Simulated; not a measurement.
## Collinear magnetic orders of GdAlNi4

Does GdAlNi4 prefer parallel or opposed moments?

Main program and level: unnamed code; LDA with U = 4.8 eV on Gd f; plane-wave spin-polarised DFT, collinear, default PAW files, self-consistent single point.

Most raw output is cut from this account.

## Step 1: The structure

The structure is hexagonal, space group P-6m2 (No. 187). Conventional cell: a = 5.000 Å, b = 5.000 Å, c = 3.781 Å, α = 90.00°, β = 90.00°, γ = 120.00°. Nearest to Gd lie 15 Ni at 2.89 to 3.13 Å and 3 Al at 2.89 Å. Nearest to Al lie 9 Ni at 2.39 to 2.89 Å and 3 Gd at 2.89 Å. Nearest to Ni lie 6 Ni at 2.37 Å and 3 Al at 2.89 Å and 3 Gd at 2.89 Å. Nearest to Ni lie 6 Ni at 2.37 to 2.53 Å and 2 Al at 2.39 Å and 4 Gd at 3.13 Å. Farther neighbours are not listed.

Coordinates:

```cif
data_structure
_symmetry_space_group_name_H-M 'P 1'
_symmetry_Int_Tables_number 1
_cell_length_a 5.0001
_cell_length_b 5.0001
_cell_length_c 3.7810
_cell_angle_alpha 90.000
_cell_angle_beta 90.000
_cell_angle_gamma 120.000
_cell_volume 81.87
loop_
_atom_site_label
_atom_site_type_symbol
_atom_site_fract_x
_atom_site_fract_y
_atom_site_fract_z
_atom_site_occupancy
Gd1 Gd 0.00000 0.00000 0.00000 1
Al2 Al 0.66667 0.33333 0.00000 1
Ni3 Ni 0.33333 0.66667 0.00000 1
Ni4 Ni 0.49800 0.50201 0.50000 1
Ni5 Ni 0.49800 0.99599 0.50000 1
Ni6 Ni 0.00401 0.50201 0.50000 1
```

## Step 2: Start 1: ferro +++++

The density is converged from the given moments; the state reached depends on that start.

All moments start parallel, the simplest order.

input.yaml

```yaml
crystal:
  lattice:
    - [5.0001245144, 0.0, 0.0]
    - [-2.5000622572, 4.3302348515, 0.0]
    - [0.0, 0.0, 3.781015]
  atoms:
    - { symbol: Gd, position: [0.0, 0.0, 0.0], spin: 7.0 }
    - { symbol: Al, position: [0.66666667, 0.33333333, 0.0] }
    - { symbol: Ni, position: [0.33333333, 0.66666667, 0.0], spin: 1.0 }
    - { symbol: Ni, position: [0.497995, 0.502005, 0.5], spin: 1.0 }
    - { symbol: Ni, position: [0.497995, 0.99599, 0.5], spin: 1.0 }
    - { symbol: Ni, position: [0.00401, 0.502005, 0.5], spin: 1.0 }
magnetization:
  spin_polarized: true
kpoints:
  mp_grid: { grid: [10, 10, 12] }
hamiltonian:
  xc: lda
  hubbard:
    sites: [{ species: Gd, l: f, u_eff: 4.8 }]
    projectors: ortho-atomic
scf:
  occupations: { method: fermi_dirac, width: 0.1 }
checkpoint:
  write: ground.run
  compress: false
  write_wavefunctions: false
  write_every: 100000
```

Command:

```bash
$ dft run input.yaml --threads 4 --pin off --max-ram 8192MiB --backend cpu --events-out ev --progress --plain --runs-dir out
```

The job ended after 88 s (4 threads of Arm Neoverse V1, shared host; peak memory 1.2 GiB; 5.6 min of CPU time).

Site moment by atom:

```tsv
atom	site moment (μB)
Gd1	7.04
Al2	0.00
Ni3	-0.06
Ni4	-0.04
Ni5	-0.04
Ni6	-0.04
```

The run ends ferromagnetic, with moments up to 7.04 μB; some typed moments fell under 0.15 μB.

## Step 3: Order 2, typed as ferri +−+++

Now an order with opposed moments, at the same cutoff and smearing.

input.yaml, as its differences from that of step 2:

```diff
@@ -8,3 +8,3 @@
     - { symbol: Al, position: [0.66666667, 0.33333333, 0.0] }
-    - { symbol: Ni, position: [0.33333333, 0.66666667, 0.0], spin: 1.0 }
+    - { symbol: Ni, position: [0.33333333, 0.66666667, 0.0], spin: -1.0 }
     - { symbol: Ni, position: [0.497995, 0.502005, 0.5], spin: 1.0 }
@@ -28 +28,6 @@
   write_every: 100000
+output:
+  write_density: true
+  write_potential: true
+  elf: true
+  volumetric_format: npy
```

The job ended after 89 s (4 threads; peak memory 1.2 GiB; 5.8 min of CPU time).

Site moment by atom:

```tsv
atom	site moment (μB)
Gd1	7.04
Al2	0.00
Ni3	-0.06
Ni4	-0.04
Ni5	-0.04
Ni6	-0.04
```

The run ends ferromagnetic, with moments up to 7.04 μB; some typed moments fell under 0.15 μB.

Spin density in the ab plane at fractional z = 0.000, with atoms of Gd and Al and Ni within 0.2 Å of it.

Values in e/Å³, 14 rows by 14 columns, each cell a mean:
```
 9  2  0  0  0  0  0  0  0  0  0  0  3 10
 2  0  0  0  0  0  0  0  0  0  0  0  2  3
 0  0  0  0  0  0  0  0  0  0  0  0  0  0
 0  0  0  0  0  0  0  0  0  0  0  0  0  0
 0  0  0  0  0  0  0  0  0  0  0  0  0  0
 0  0  0  0  0  0  0  0  0  0  0  0  0  0
 0  0  0  0  0  0  0  0  0  0  0  0  0  0
 0  0  0  0  0  0  0  0  0  0  0  0  0  0
 0  0  0  0  0  0  0  0  0  0  0  0  0  0
 0  0  0  0  0  0  0  0  0  0  0  0  0  0
 0  0  0  0  0  0  0  0  0  0  0  0  0  0
 1  1  1  0  0  0  0  0  0  0  0  0  0  0
 7  5  1  0  0  0  0  0  0  0  0  0  0  2
14  7  1  0  0  0  0  0  0  0  0  0  2  9
```
Columns run along a (5.0 Å), rows up along b (5.0 Å). Atoms in or near the plane, at fractional coordinates: Gd at (0.00, 0.00), Al at (0.67, 0.33), Ni at (0.33, 0.67).

Valence density in the ab plane at fractional z = 0.000, with atoms of Gd and Al and Ni within 0.2 Å of it. It is the smooth field of the valence electrons, not physical close to the nuclei.

Ten steps, logarithmic in the rise over the least value, from '0' (0 e/Å³) to '9' (40 e/Å³), each cell a mean:
```
75200000001357
42101121001355
21013542101233
00148962000111
00279961000000
01378630000000
01244210000000
00111000000000
00000000000000
00000000000000
12210000000000
44320000000012
66420000000125
76410000000247
```
Columns run along a (5.0 Å), rows up along b (5.0 Å). Atoms in or near the plane, at fractional coordinates: Gd at (0.00, 0.00), Al at (0.67, 0.33), Ni at (0.33, 0.67).

ELF in the ab plane at fractional z = 0.000, with atoms of Gd and Al and Ni within 0.2 Å of it. It is the smooth field of the valence electrons, not physical close to the nuclei.

Values, 14 rows by 14 columns, each cell a mean:
```
0.61 0.80 0.51 0.17 0.23 0.28 0.26 0.26 0.30 0.20 0.21 0.62 0.81 0.58
0.79 0.54 0.21 0.20 0.23 0.20 0.19 0.20 0.24 0.18 0.25 0.64 0.82 0.82
0.42 0.20 0.20 0.23 0.26 0.31 0.29 0.23 0.24 0.17 0.20 0.47 0.66 0.63
0.16 0.21 0.23 0.28 0.43 0.52 0.38 0.24 0.24 0.19 0.14 0.20 0.25 0.21
0.28 0.25 0.22 0.38 0.62 0.58 0.33 0.21 0.28 0.27 0.20 0.17 0.17 0.21
0.36 0.21 0.23 0.38 0.48 0.36 0.22 0.24 0.39 0.43 0.37 0.34 0.39 0.43
0.36 0.20 0.22 0.28 0.28 0.21 0.22 0.40 0.52 0.45 0.30 0.33 0.50 0.52
0.37 0.24 0.22 0.23 0.22 0.26 0.40 0.54 0.40 0.12 0.04 0.16 0.49 0.52
0.32 0.24 0.22 0.22 0.25 0.35 0.49 0.42 0.10 0.10 0.07 0.15 0.48 0.46
0.16 0.16 0.16 0.14 0.17 0.31 0.44 0.19 0.06 0.12 0.07 0.26 0.41 0.27
0.32 0.45 0.42 0.25 0.14 0.25 0.37 0.16 0.05 0.08 0.21 0.33 0.22 0.17
0.75 0.79 0.73 0.43 0.15 0.25 0.42 0.38 0.33 0.38 0.37 0.21 0.21 0.52
0.72 0.79 0.80 0.47 0.15 0.29 0.49 0.55 0.54 0.45 0.25 0.20 0.56 0.81
0.25 0.72 0.75 0.33 0.16 0.34 0.44 0.45 0.43 0.30 0.16 0.42 0.79 0.62
```
Columns run along a (5.0 Å), rows up along b (5.0 Å). Atoms in or near the plane, at fractional coordinates: Gd at (0.00, 0.00), Al at (0.67, 0.33), Ni at (0.33, 0.67).

## Step 4: Order 3, typed as antiferro q=(0,0,1/2) +−+−+−+−−+

Wavevectors q are in fractions of the reciprocal vectors of the first cell as typed.

The cell is doubled to 12 atoms to hold this order.

input.yaml, the sections that differ from step 3:

```yaml
crystal:
  lattice:
    - [5.0001245144, 0.0, 0.0]
    - [-2.5000622572, 4.3302348515, 0.0]
    - [0.0, 0.0, 7.56203]
  atoms:
    - { symbol: Gd, position: [0.0, 0.0, 0.0], spin: 7.0 }
    - { symbol: Gd, position: [0.0, 0.0, 0.5], spin: -7.0 }
    - { symbol: Al, position: [0.66666667, 0.33333333, 0.0] }
    - { symbol: Al, position: [0.66666667, 0.33333333, 0.5] }
    - { symbol: Ni, position: [0.33333333, 0.66666667, 0.0], spin: 1.0 }
    - { symbol: Ni, position: [0.33333333, 0.66666667, 0.5], spin: -1.0 }
    - { symbol: Ni, position: [0.497995, 0.502005, 0.25], spin: 1.0 }
    - { symbol: Ni, position: [0.497995, 0.502005, 0.75], spin: -1.0 }
    - { symbol: Ni, position: [0.497995, 0.99599, 0.25], spin: 1.0 }
    - { symbol: Ni, position: [0.497995, 0.99599, 0.75], spin: -1.0 }
    - { symbol: Ni, position: [0.00401, 0.502005, 0.25], spin: -1.0 }
    - { symbol: Ni, position: [0.00401, 0.502005, 0.75], spin: 1.0 }
kpoints:
  mp_grid: { grid: [10, 10, 6] }
# magnetization, hamiltonian, scf, checkpoint: as in step 3
# output: removed
```

Elapsed: 6.4 min, on 4 threads; peak memory 5.7 GiB.

Residual by cycle:

cycle, log10 residual and a bar from the least value:
```
        1        0.8 ##############################
        2        0.8 ##############################
        3        0.2 ##########################
        4       -0.3 ######################
        5        0.2 ##########################
        6       -1.4 ##############
        7       -0.7 ###################
        8       -0.4 #####################
        9       -1.8 ###########
       10       -2.7 #####
       11       -3.3
```

The run was cut off at its time limit.

After 11 cycles the residual stands at 4.7e-4.

The program's message: “Error: SIGTERM received: cancelled by the caller after 11 completed SCF iterations”

## Step 5: Run 4 (antiferro q=(0,1/2,0) +−+−+−+−−+)

The cell is doubled to 12 atoms to hold this order.

input.yaml, the sections that differ from step 4:

```yaml
crystal:
  lattice:
    - [5.0001245144, 0.0, 0.0]
    - [-5.0001245144, 8.660469703, 0.0]
    - [0.0, 0.0, 3.781015]
  atoms:
    - { symbol: Gd, position: [0.0, 0.0, 0.0], spin: 7.0 }
    - { symbol: Gd, position: [0.0, 0.5, 0.0], spin: -7.0 }
    - { symbol: Al, position: [0.66666667, 0.166666665, 0.0] }
    - { symbol: Al, position: [0.66666667, 0.666666665, 0.0] }
    - { symbol: Ni, position: [0.33333333, 0.333333335, 0.0], spin: 1.0 }
    - { symbol: Ni, position: [0.33333333, 0.833333335, 0.0], spin: -1.0 }
    - { symbol: Ni, position: [0.497995, 0.2510025, 0.5], spin: 1.0 }
    - { symbol: Ni, position: [0.497995, 0.7510025, 0.5], spin: -1.0 }
    - { symbol: Ni, position: [0.497995, 0.497995, 0.5], spin: 1.0 }
    - { symbol: Ni, position: [0.497995, 0.997995, 0.5], spin: -1.0 }
    - { symbol: Ni, position: [0.00401, 0.2510025, 0.5], spin: -1.0 }
    - { symbol: Ni, position: [0.00401, 0.7510025, 0.5], spin: 1.0 }
kpoints:
  mp_grid: { grid: [10, 5, 12] }
# magnetization, hamiltonian, scf, checkpoint: as in step 4
```

It took 6.5 min on 4 threads; peak memory 6 GiB.

Residual by cycle:

cycle, log10 residual and a bar from the least value:
```
        1        0.8 ##############################
        2        0.8 ##############################
        3        0.2 ######################
        4        0.1 ####################
        5       -0.4 #############
        6       -1.4 
        7       -0.3 ###############
        8       -1.0 ######
```

The run was cut off at its time limit.

After 8 cycles the residual stands at 0.10.

## Step 6: The states side by side

Lowest of the starts tried; no proof of the ground state; magnetic atoms are those with over 0.25 μB in the lowest state with moments; «order kept» is no where a typed moment turned over or fell under 0.15 μB. Ranking, by row:

```tsv
typed order	final state	order kept	energy over the lowest (meV an atom)	energy (meV a magnetic atom)	largest moment (μB)	net moment (μB a cell)	atoms
ferri +-+++	ferromagnetic	no	0	0	7.037	7.061	6
ferro +++++	ferromagnetic	no	0	0	7.037	7.061	6
```

## Step 7: What came out

```json
{
  "lowest state found": "ferromagnetic (typed ferri +−+++)",
  "largest site moment in that state": "7.04 μB",
  "net moment a cell in that state": "7.06 μB"
}
```

Of the runs that finished, the ferromagnetic state from the start «ferri +−+++» lies lowest, with moments up to 7.04 μB. Not in the ranking, since the run did not finish: «antiferro q=(0,0,1/2) +−+−+−+−−+» and «antiferro q=(0,1/2,0) +−+−+−+−−+».

**Limits.** Only free energies at a smearing of 0.1 eV are compared; with states at the Fermi level the differences shift at zero width. Only 1 distinct collinear end states were compared; further patterns, canted and longer-period orders are not in the ranking. The cell is a computed entry of a database, at its computed volume; whether it is the phase that this substance takes at low temperature was not checked, so the results belong to this structure alone. The 4f shell is half filled, so it carries no orbital moment to first order.

[Logs and program files are shortened in this print: banners, set-up blocks, solver, clock and traceback lines can be left out without a mark of their own.]

[Logs are printed without paths, hosts, clocks, repeated set-up lines and the standing remarks that a program may print on its own settings, such as how far it seeks lower states.]

[Hosts, paths, dates, database ids (printed as entryN), source tags and the programs' standing remarks are cut or masked in the printed files.]

[Where a cell is said to come from a database of computed structures, the database is the Materials Project.]
